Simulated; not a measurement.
# The complex V_S-H in MgS (F-43m) at charge +1, part 2 of 2

Aim: the structure, spin and electronic states of V_S-H in MgS (F-43m) with charge +1. The model is a cell of 54 host atoms with 1 S taken out and 1 H put in.

Plane-wave PAW DFT, r2SCAN; relaxation and single points of a defect supercell at fixed charge in a uniform background.

So far. Step 2 (Relaxing the atoms, r2SCAN): Neighbours of the added atoms: H54: Mg44 2.10, Mg28 2.10, Mg32 2.98 Å.

## Step 3: Single point on the relaxed structure

Level of this step: plane-wave PAW DFT, r2SCAN; single point of a charged defect supercell on the structure relaxed with r2SCAN; PAW set soft_1.

Defect states can disperse in a cell of this size, so the energy is taken again at a 2×2×2 shifted mesh, on the relaxed structure. This run also reports how far each state near the gap is spread.

The sampling is now a 2×2×2 shifted mesh.

qp1.point/input.yaml reads:

```yaml
crystal:
  checkpoint: "../qp1.relax.run"
  host: checkpoint
total_charge: 1
basis:
  ecutwfc: 500
  xc_grid: 2
hamiltonian:
  xc: r2scan
  pseudopotentials: { kind: paw, paw: { folder: soft_1 } }
kpoints:
  mp_grid: { grid: [2, 2, 2], shift: [0.5, 0.5, 0.5] }
scf:
  occupations: { method: fermi_dirac, width: 0.01 }
  max_iter: 100
output:
  forces: true
  eigenvalues: true
  charged_corrections:
    epsilon: 4.14
    static_epsilon: 6.73
    defect_position: [0.416667, 0.416667, 0.416667]
  eigenstates: { localisation: true }
  populations: true
  band_densities: [{ bands: [v1, v1] }, { bands: [c1, c1] }]
  write_density: true
  write_potential: true
  volumetric_format: npy
checkpoint:
  read: "../qp1.relax.run"
  write: "../qp1.point.run"
  compress: false
  write_wavefunctions: false
  write_every: 100000
```

Started as:

```
dft run input.yaml --threads 4 --pin off --max-ram 15073MiB --backend cpu --events-out ev --progress --plain --runs-dir out
```

Numbers of over 12 decimals in the logs are rounded to 6 here.

The program printed:

```text
[...]
crystal.checkpoint: the structure is that of <dir>, a `relax` run, at its step 15: its result, under r2scan at a charge of 1 e; 54 atoms read, 0 with a starting moment; crystal.structure_sha256 for this input is
[...]
Crystal: 54 atoms, lattice volume = 1226.153 Å³
Basis set: ecut = 500 eV, 30923 PW (Γ), exchange–correlation on 180×180×180 points (8 copies of the dense FFT grid, shifted against one another)
Bands: 267, of which v1, the nominal top of the filled ones, is band 213 counted from 1 (212 counted from 0)
Symmetry: 1 space group operations
[...]
k-points: 4 of 8 (time reversal used)
[...]
SCF iter   6: F=-75670.031696 eV  HF=-75670.031696 eV  |F-HF|=2.12e-9  |Δ(HF+E_count)|=   4.77e-8  Δρ=8.44e-7  dr2=1.13e-8  dr2_τ=1.01e-9  ethr=2.35e-11  ⟨swp⟩=19.8  Hψ=9458  notcnv=0
SCF 1 converged in 6 iterations: F = -75670.031696 eV  dr2 = 1.13e-8
[...]
SCF converged after 6 iterations
Free energy (F): -75670.031696 eV
[...]
Internal energy: -75670.031696 eV  (E = F + TS)
E sigma→0 (E₀):  -75670.031696 eV
Fermi energy:    4.812582 eV
[...]
--- Forces (eV/Å), atoms counted from 1 ---
  atom   1  Mg     0.00607171     0.00777124     0.00692299
  atom   2  S     -0.00350561    -0.00813297    -0.00211043
  [... 9 atoms left out ...]
  atom  12  S     -0.00887355     0.00154479    -0.00671794
  [... 11 atoms left out ...]
  atom  24  S      0.00314553    -0.01258442    -0.00177572
  [... 2 atoms left out ...]
  atom  27  Mg     0.00582199     0.00672173     0.00508378
  atom  28  Mg    -0.01548977    -0.00810847     0.00903662
  [... 3 atoms left out ...]
  atom  32  Mg     0.00791554    -0.00805192     0.00741879
  [... 6 atoms left out ...]
  atom  39  S     -0.00407737    -0.01065429     0.00090625
  [... 3 atoms left out ...]
  atom  43  S     -0.00753528     0.00115842    -0.00832333
  atom  44  Mg     0.00595868    -0.00315439    -0.01193548
  atom  45  S     -0.00003627    -0.01073859    -0.00990636
  [... 8 atoms left out ...]
  atom  54  H      0.00726202     0.02042249     0.00145131
  max |Σ_I F_I| component: 1.04e-2 eV/Å
--- Charged-cell corrections in eV (Makov–Payne, q = +1.000 e, ε = 4.140 of the electrons, 6.730 with the ions) ---
[...]
E_corr1          = +0.469295  (monopole, q²α_M/2εL)
  F Makov-Payne    = n/a  (the rows are of the electrons' constant alone; dft place-levels tells what screens the charge)
[...]
--- Band table (eV) ---
[...]
[... further k-points left out ...]
--- Löwdin populations: 54 sites ---
  site symbol       q [e]
     0     Mg      8.5630
     1      S      7.3123
  [... 9 atoms left out ...]
    11      S      7.3070
  [... 11 atoms left out ...]
    23      S      7.3134
  [... 2 atoms left out ...]
    26     Mg      8.5586
    27     Mg      8.5714
  [... 3 atoms left out ...]
    31     Mg      8.5589
  [... 6 atoms left out ...]
    38      S      7.3134
  [... 3 atoms left out ...]
    42      S      7.3070
    43     Mg      8.5716
    44      S      7.3146
  [... 8 atoms left out ...]
    53      H      1.6639
  spilling = 0.007078 (of n_electrons = 426.000000)
--- Band densities, each state counted as filled ---
  window                                       electrons  max residual (eV)  cut levels
  bands: [v1, v1]                               2.000000             1.8e-9           0
  bands: [c1, c1]                               2.000000             3.9e-4           0
```

The job ended after 2.1 min (4 threads of Intel Xeon Platinum 8259CL at 2.50GHz (Skylake/Cascade Lake), shared host; peak memory 7.2 GiB; 7.2 min of CPU time).

Under r2SCAN at a 2×2×2 shifted mesh the largest force component on this structure is 0.02 eV/Å.

States next to the filling edge at the first k-point, on the run's own zero (eigenstates.tsv). The participation number counts the atoms that a state is spread over, of 54; bands count from 0.

| spin | band | energy (eV) | occupation | participation | largest share on | share |
| --- | --- | --- | --- | --- | --- | --- |
| both | 207 | 2.454 | 2.00 | 23.2 | S47 | 0.10 |
| both | 208 | 2.469 | 2.00 | 27.4 | S43 | 0.06 |
| both | 209 | 2.510 | 2.00 | 28.2 | S24 | 0.07 |
| both | 210 | 2.523 | 2.00 | 30.7 | S14 | 0.05 |
| both | 211 | 2.662 | 2.00 | 25.7 | S41 | 0.08 |
| both | 212 | 2.680 | 2.00 | 26.7 | S41 | 0.07 |
| both | 213 | 6.971 | 0.00 | 20.7 | Mg27 | 0.14 |
| both | 214 | 7.337 | 0.00 | 35.4 | Mg27 | 0.10 |
| both | 215 | 7.461 | 0.00 | 13.4 | Mg32 | 0.19 |
| both | 216 | 7.644 | 0.00 | 23.2 | H54 | 0.12 |
| both | 217 | 7.674 | 0.00 | 43.9 | Mg32 | 0.06 |

Under r2SCAN at the first k-point of a 2×2×2 shifted mesh, the highest filled state is spread over 27 of 54 atoms, and the lowest empty one, 4.29 eV above it, is spread over 21 of 54 atoms.

Löwdin populations of the atoms near the centre, and their excess over far atoms of the same element, which can also hold differences between inequivalent host sites (the log counts sites from 0):

| atom | distance from the centre (Å) | electrons | excess |
| --- | --- | --- | --- |
| H54 | 0.43 | 1.664 | - |
| Mg44 | 2.33 | 8.572 | 0.008 |
| Mg28 | 2.34 | 8.571 | 0.008 |
| Mg32 | 2.74 | 8.559 | -0.005 |
| Mg27 | 2.83 | 8.559 | -0.005 |
| S43 | 3.90 | 7.307 | -0.007 |
| S12 | 3.92 | 7.307 | -0.007 |
| S39 | 3.96 | 7.313 | 0.000 |

Smooth density of the highest filled band in the ac plane at fractional y = 0.417, through the centre, with atoms of S and H within 0.45 Å of it.

Values in units of 1e-3 Å⁻³, 13 rows by 16 columns, each cell a mean:
```
0.2 0.6 1.4 0.9 0.2 0.1 0.0 0.3 0.5 0.2 0.2 0.2 0.5 0.4 0.2 0.0
0.9 0.5 0.1 0.1 0.5 1.3 0.4 0.1 0.0 0.3 1.6 2.0 0.5 0.1 0.0 0.3
3.0 2.8 1.6 0.2 0.8 5.6 3.4 1.6 0.5 0.2 2.5 6.2 2.7 0.9 0.1 0.6
2.6 2.7 3.7 1.2 0.2 2.2 2.2 7.1 4.4 0.5 0.6 2.8 4.5 4.6 0.7 0.3
0.4 1.3 1.8 1.1 0.2 0.1 0.3 1.9 2.6 0.7 0.1 0.5 1.8 2.5 0.9 0.1
0.6 0.2 0.1 0.2 0.1 0.0 0.0 0.1 0.2 0.3 1.3 1.3 0.3 0.1 0.1 0.3
3.4 2.6 0.3 0.0 0.0 0.0 0.1 0.0 0.0 0.2 2.9 8.1 2.9 0.2 0.0 0.6
0.8 1.4 0.8 0.1 0.0 0.0 0.1 0.1 0.0 0.0 0.5 2.2 3.0 1.1 0.1 0.1
0.4 2.3 2.4 0.6 0.1 0.0 0.0 0.0 0.0 0.0 0.2 1.6 5.7 3.3 0.5 0.1
0.3 0.2 0.3 0.2 0.1 0.1 0.0 0.0 0.0 0.2 0.4 0.3 0.4 0.6 0.2 0.3
4.1 2.1 0.3 0.1 0.4 1.4 0.5 0.1 0.0 0.3 1.7 2.8 1.2 0.2 0.1 1.5
5.8 3.3 2.9 0.4 0.3 2.8 1.7 1.9 0.6 0.1 1.7 3.2 2.7 1.4 0.1 1.2
1.7 4.2 6.5 1.8 0.1 0.5 0.6 3.1 2.2 0.3 0.5 2.5 3.3 2.1 0.4 0.2
```
Columns run along a (12.0 Å), rows up along c (12.0 Å). Atoms in or near the plane, at fractional coordinates: S at (0.08, 0.08), S at (0.08, 0.42), S at (0.09, 0.75), S at (0.42, 0.08), S at (0.42, 0.75), S at (0.74, 0.09), S at (0.75, 0.42), S at (0.75, 0.75), H at (0.44, 0.44).

Smooth density of the lowest empty band in the ac plane at fractional y = 0.417, through the centre, with atoms of S and H within 0.45 Å of it.

Values in units of 1e-2 Å⁻³, 13 rows by 16 columns, each cell a mean:
```
0.1 0.0 0.0 0.0 0.1 0.3 0.6 0.5 0.2 0.1 0.0 0.0 0.1 0.2 0.4 0.3
0.2 0.0 0.0 0.0 0.1 0.2 0.3 0.3 0.2 0.1 0.0 0.1 0.0 0.1 0.2 0.3
0.1 0.2 0.1 0.0 0.0 0.2 0.4 0.2 0.1 0.1 0.0 0.1 0.1 0.0 0.1 0.1
0.1 0.3 0.4 0.1 0.1 0.2 0.3 0.3 0.1 0.0 0.0 0.1 0.1 0.1 0.0 0.0
0.0 0.1 0.1 0.2 0.4 0.4 0.2 0.1 0.0 0.0 0.0 0.0 0.0 0.0 0.0 0.0
0.0 0.0 0.2 0.5 0.8 0.8 0.9 0.6 0.2 0.1 0.0 0.0 0.1 0.1 0.1 0.1
0.2 0.4 0.2 0.7 1.1 0.8 1.2 1.5 0.8 0.3 0.1 0.2 0.1 0.1 0.3 0.3
0.5 0.7 0.7 0.7 2.1 1.7 0.7 1.5 1.2 0.6 0.2 0.3 0.4 0.2 0.4 0.6
0.3 0.3 0.6 0.3 2.1 3.3 2.1 0.9 0.8 0.8 0.3 0.1 0.2 0.2 0.2 0.4
0.1 0.0 0.0 0.0 0.5 1.7 2.0 1.3 0.9 0.7 0.4 0.1 0.0 0.0 0.1 0.1
0.0 0.0 0.0 0.0 0.0 0.3 0.4 0.4 0.4 0.3 0.1 0.2 0.1 0.0 0.0 0.0
0.1 0.1 0.1 0.0 0.0 0.5 1.0 0.6 0.1 0.0 0.1 0.4 0.3 0.1 0.0 0.0
0.0 0.1 0.1 0.0 0.1 0.2 0.4 0.3 0.1 0.0 0.0 0.2 0.1 0.2 0.2 0.1
```
Columns run along a (12.0 Å), rows up along c (12.0 Å). Atoms in or near the plane, at fractional coordinates: S at (0.08, 0.08), S at (0.08, 0.42), S at (0.09, 0.75), S at (0.42, 0.08), S at (0.42, 0.75), S at (0.74, 0.09), S at (0.75, 0.42), S at (0.75, 0.75), H at (0.44, 0.44).

Valence density in the ac plane at fractional y = 0.417, through the centre, with atoms of S and H within 0.45 Å of it. It is the smooth field of the valence electrons, not physical close to the nuclei.

Ten even steps from '0' (0.0 e/Å³) to '9' (1.1 e/Å³), each cell a mean:
```
1012222100110112221001100111110011
0000000000010000000000000000000000
1110000000111100000000121100000001
3442100000134431000001355421000001
5898520000258985200001489974100002
5965862000149748731001378468510002
3785795200126967962000148879731001
1357885210012578853100113577631000
0012332110111123321101101122211001
0000000000000000000000000000000000
1110000000000000000001111100000001
4542100000001110000001356420000012
7998410000001353100002589973100013
7945952000000267310001487378410002
4886984100000013210001259779621001
1357864200000000000001113677531000
0012222100000000000001101122211011
0000000000000000000000100000000000
1110000000111100000001221100000001
4542100000235431000002466420000012
7998410000259985200002599874100013
7955952000159648731001487378410002
3886984100126968962000248889621001
1357864210012578752100113566421001
```
Columns run along a (12.0 Å), rows up along c (12.0 Å). Atoms in or near the plane, at fractional coordinates: S at (0.08, 0.08), S at (0.08, 0.42), S at (0.09, 0.75), S at (0.42, 0.08), S at (0.42, 0.75), S at (0.74, 0.09), S at (0.75, 0.42), S at (0.75, 0.75), H at (0.44, 0.44).

From the caveats of place-levels on the r2SCAN run of this state at a 2×2×2 shifted mesh, each cut to its opening words:

- charge +1: its alignment with the host at atomic sites is doubtful: the mean over the far sites moves by -0.1345 eV from their farther parts to their nearer, more than [...]

## Step 4: Summary of results

```json
{"charge": "+1", "total moment": "none, the run has no spin polarisation", "energy gained in the first finished relaxation of this state as set up": "1.22 eV, from the start as set up", "largest displacement from the places given at the start": "0.60 Å", "atoms nearest to the centre": "H 0.43, Mg 2.33, Mg 2.34, Mg 2.74, Mg 2.83, S 3.90, S 3.92 Å", "correction by place-levels, image charge and alignment (r2SCAN)": "0.12 eV", "highest filled state at the first k-point": "spread over 27 of 54 atoms", "lowest empty state at the first k-point": "4.29 eV above it, spread over 21 of 54 atoms"}
```

**Reading.** At charge +1 the cell relaxes by 1.22 eV from its start (a figure that depends in part on that start) in its first finished relaxation; after the last one (r2SCAN) atoms stand up to 0.60 Å from the places given at the start; at the first k-point the highest filled state is spread over 27 of 54 atoms and the lowest empty one lies 4.29 eV above it. place-levels (r2SCAN) holds charge +1 at 0 μB (lowest) and 2 μB (3.42 eV over the lowest), and puts (+2/+1) at 0.00 eV (with band filling) and (+1/0) at 3.21 eV above the valence top, with a gap of 4.14 eV. The energy fell by 1.220 eV from the randomly displaced start; against the sites as typed, H54 ends farthest off, by 0.60 Å, once the mean shift is taken out. Against a neutral run at the same places, place-levels reads the difference in charge as narrow (1.54 Å where it is widest against the cell, wide from 1.70 Å); the carrier so read can be that of either run. Limits: r2SCAN makes the gap too small and tends to spread out bound carriers.

[Logs are printed without paths, hosts, clocks, repeated set-up lines and the standing remarks that a program may print on its own settings, such as how far it seeks lower states.]

[Hosts, paths, dates, database ids (printed as entryN), source tags and the programs' standing remarks are cut or masked in the printed files.]

[A defect's name tells the site on which it was built; relaxed atoms can leave that site.]

[For some hosts the program warned that the k-mesh of the response run may be too coarse for force constants and the static dielectric constant; such warnings are not shown here.]
